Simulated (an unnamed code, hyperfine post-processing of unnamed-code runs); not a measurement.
# 31P NMR of paramagnetic VPO4, part 2 of 2

Aim: the shifts that the unpaired electrons of V give to the NMR lines of 31P and 17O in VPO4 at 320 K.

DFT, PBEsol+U, plane-wave PAW, default files, collinear spin, scalar-relativistic.

So far. Step 4 (The ladder of functionals): Contact fields (T) with all moments parallel; times on 4 threads of Arm Neoverse V1, shared host. Step 5 (Shifts at temperature): The reduced anisotropy is δ_zz − δ_iso, with zz the principal value farthest from δ_iso. The Weiss constant adds its own doubt: exchange couplings from semilocal functionals with a U can miss even their sign, and a Θ lower by 100 K would lower every shift by 24 %.

## (5) Shifts at temperature (continued)

31P MAS at 11.7 T (201.8 MHz), 30 kHz, 320 K; contact and dipolar shift alone, no orbital or quadrupolar part; lines under 1.5 % of the strongest are left out. NMR lines, with heights relative to the strongest:

| position (ppm) | label | intensity |
| --- | --- | --- |
| 10783.4 | P -2 | 3.1 |
| 10932.0 | P -1 | 12 |
| 11080.7 | P centre | 100 |
| 11229.3 | P +1 | 15 |

17O MAS at 11.7 T (67.6 MHz), 30 kHz, 320 K; contact and dipolar shift alone, no orbital or quadrupolar part; lines under 1.5 % of the strongest are left out. NMR lines, with heights relative to the strongest:

| position (ppm) | label | intensity |
| --- | --- | --- |
| -5049.1 | O(1) -3 | 3.8 |
| -4605.0 | O(1) -2 | 21 |
| -4161.0 | O(1) -1 | 36 |
| -3716.9 | O(1) centre | 100 |
| -3272.9 | O(1) +1 | 68 |
| -2828.8 | O(1) +2 | 9.5 |
| -2384.7 | O(1) +3 | 1.6 |
| -2321.5 | O(2) -3 | 2.1 |
| -1877.5 | O(2) -2 | 16 |
| -1433.4 | O(2) -1 | 85 |
| -989.4 | O(2) centre | 67 |
| -545.3 | O(2) +1 | 29 |
| -101.2 | O(2) +2 | 31 |
| 342.8 | O(2) +3 | 7.6 |
| 786.9 | O(2) +4 | 2.2 |

## (6) A run that failed

One trial run was spoilt on purpose (mixing far too weak).

Contents of input.yaml:

```yaml
crystal:
  lattice:
    - [2.6158, -3.8869, 0.0]
    - [2.6158, 3.8869, 0.0]
    - [0.0, 0.0, 6.2847]
  atoms:
    - { symbol: V, position: [0.0, 0.0, 0.5], spin: 2.0 }
    - { symbol: V, position: [0.0, 0.0, 0.0], spin: 2.0 }
    - { symbol: P, position: [0.3514407402, 0.6485592598, 0.75] }
    - { symbol: P, position: [0.6485592598, 0.3514407402, 0.25] }
    - { symbol: O, position: [0.2868302328, 0.223605352, 0.25] }
    - { symbol: O, position: [0.7131697672, 0.776394648, 0.75] }
    - { symbol: O, position: [0.223605352, 0.2868302328, 0.75] }
    - { symbol: O, position: [0.776394648, 0.7131697672, 0.25] }
    - { symbol: O, position: [0.7544979453, 0.2455020547, 0.4540387609] }
    - { symbol: O, position: [0.2455020547, 0.7544979453, 0.9540387609] }
    - { symbol: O, position: [0.2455020547, 0.7544979453, 0.5459612391] }
    - { symbol: O, position: [0.7544979453, 0.2455020547, 0.0459612391] }
magnetization:
  spin_polarized: true
kpoints:
  mp_grid: { grid: [5, 5, 4] }
scf:
  lower_state_search: "off"
  occupations: { method: fermi_dirac, width: 0.02 }
  mixing: { algorithm: anderson, beta: 0.001, ndim: 1 }
  max_iter: 60
hamiltonian:
  xc: pbesol
  hubbard: [{ species: V, l: d, u_eff: 3.25 }]
output:
  efg:
    contact_densities: true
    quadrupole_moments_barn: { V: -0.052, O: -0.02558 }
  forces: true
```

Run with:

```bash
$ dft run input.yaml --threads 4 --pin off --max-ram 8192MiB --backend cpu --events-out ev --progress --plain --runs-dir out
```

Numbers of over 12 decimals in the logs are rounded to 6 here.

The program printed:

```text
V: projections on atomic orbitals take those of the free atom [Ne] 3s2 3p6 3d3 4s2, of charge +0.00 (hamiltonian.pseudopotentials.projection_atoms); the dataset's partial waves leave at most 5.8e-7 of an orbital's norm unspanned inside its sphere
P: projections on atomic orbitals take those of the free atom [Ne] 3s2 3p3, of charge +0.00 (hamiltonian.pseudopotentials.projection_atoms); the dataset's partial waves leave at most 1.0e-7 of an orbital's norm unspanned inside its sphere
O: projections on atomic orbitals take those of the free atom [He] 2s2 2p4, of charge +0.00 (hamiltonian.pseudopotentials.projection_atoms); the dataset's partial waves leave at most 1.9e-8 of an orbital's norm unspanned inside its sphere
Engine: dft, aarch64-unknown-linux-gnu
Pseudopotentials: kind: paw
Pseudopotential: V, paw, valence charge 13, recommended cutoff 420 eV (normal), V.paw
Pseudopotential: P, paw, valence charge 5, recommended cutoff 420 eV (normal), P.paw
Pseudopotential: O, paw, valence charge 6, recommended cutoff 420 eV (normal), O.paw
Functional definition: PBEsol
  exchange = pbesol_x
[...]
SCF iter  57: F=—  HF=-11743.611388 eV  |F-HF|=—  |Δ(HF+E_count)|=   1.48e-2  Δρ=6.75e-2 (↑6.75e-2 ↓5.41e-2)  dr2=2.94e1  dr2_m=8.48e-2  M=4.000 μB ∫|m|=6.505 μB  β_m=0.00  ethr=3.10e-3  ⟨swp⟩=1.0  Hψ=2626  notcnv=0  defer=314
SCF iter  58: F=—  HF=-11743.596611 eV  |F-HF|=—  |Δ(HF+E_count)|=   1.48e-2  Δρ=6.73e-2 (↑6.73e-2 ↓5.40e-2)  dr2=2.93e1  dr2_m=8.33e-2  M=4.000 μB ∫|m|=6.501 μB  β_m=0.00  ethr=3.10e-3  ⟨swp⟩=1.0  Hψ=5851  notcnv=0
SCF iter  59: F=—  HF=-11743.581932 eV  |F-HF|=—  |Δ(HF+E_count)|=   1.47e-2  Δρ=6.71e-2 (↑6.71e-2 ↓5.40e-2)  dr2=2.92e1  dr2_m=8.18e-2  M=4.000 μB ∫|m|=6.498 μB  β_m=0.00  ethr=3.10e-3  ⟨swp⟩=1.0  Hψ=5851  notcnv=0
SCF iter  60: F=—  HF=-11743.567337 eV  |F-HF|=—  |Δ(HF+E_count)|=   1.46e-2  Δρ=6.70e-2 (↑6.70e-2 ↓5.39e-2)  dr2=2.91e1  dr2_m=8.03e-2  M=4.000 μB ∫|m|=6.494 μB  β_m=0.00  ethr=3.10e-3  ⟨swp⟩=1.0  Hψ=5851  notcnv=0
Occupation matrices written to <dir>
Error: did not converge after 60 iterations: dr2 = 2.91e1 (threshold 1.00e-7), under the density mixer `anderson`; raise `scf.max_iter`, which need not help a stalled SCF, or adjust the mixing (`scf.mixing`) or, under a smearing, its width (`scf.occupations.width`, in either direction: another width is another result); this SCF holds its density and magnetisation to the symmetry operations that it keeps, and cannot e [...]
```

The job ended after 22 s (4 threads of Arm Neoverse V1, shared host; peak memory 0.75 GiB).

It did not converge. It gives no fields.

## (7) Outcome

```yaml
spin_of_v: 1.00
weiss_constant_mean_field_rough_not_used: -148 K
31p_contact_shift_at_320_k_theta_0_k: 11100 ppm
17o_contact_shift_at_320_k_theta_0_k: -3720, -989 ppm
```

What this shows: At 320 K the V moments shift 31P on P by 11100 ppm, 17O on O(1) by -3720 ppm and 17O on O(2) by -989 ppm, scaled with a pure Curie law. No measured Weiss constant is at hand, and the one from single flips is too rough to scale with, so the shifts are given for a pure Curie law; each 30 K of Θ would move them by about 9 %. The calculated Θ of -148 K would multiply them by 0.68. Over the levels shown that keep the moment, the field at P runs from 3.96 T (PBEsol +U V 3.25 eV) to 4.46 T (PBEsol +U V 2 eV). 1 further run of this session (trial settings, or flips that did not finish) is not shown. All this holds only well above the ordering temperature and the strongest exchange, neither of which is computed. The orbital (chemical) shift and the pseudocontact shift from g anisotropy are not included. The moment is taken as spin only; V in this state can carry an orbital part, which tends to lower the real effective moment. For anions bound to the magnetic ion the point-dipole anisotropy lacks the spin in their own p orbitals, and their lines are broad and relax fast. On O(2) total and valence fields differ by over a quarter of the total (by up to 0.59 times the total); that core part hangs on the functional and on the program's treatment of the cores, and where it exceeds the total neither size nor sign of the shift is settled. The dipole sum is for a spherical crystallite; bulk susceptibility, which broadens real lines, and quadrupolar couplings are left out.

[Logs are printed without paths, hosts, clocks, repeated set-up lines and the standing remarks that a program may print on its own settings, such as how far it seeks lower states.]

[Hosts, paths, dates, database ids (printed as entryN), source tags and the programs' standing remarks are cut or masked in the printed files.]
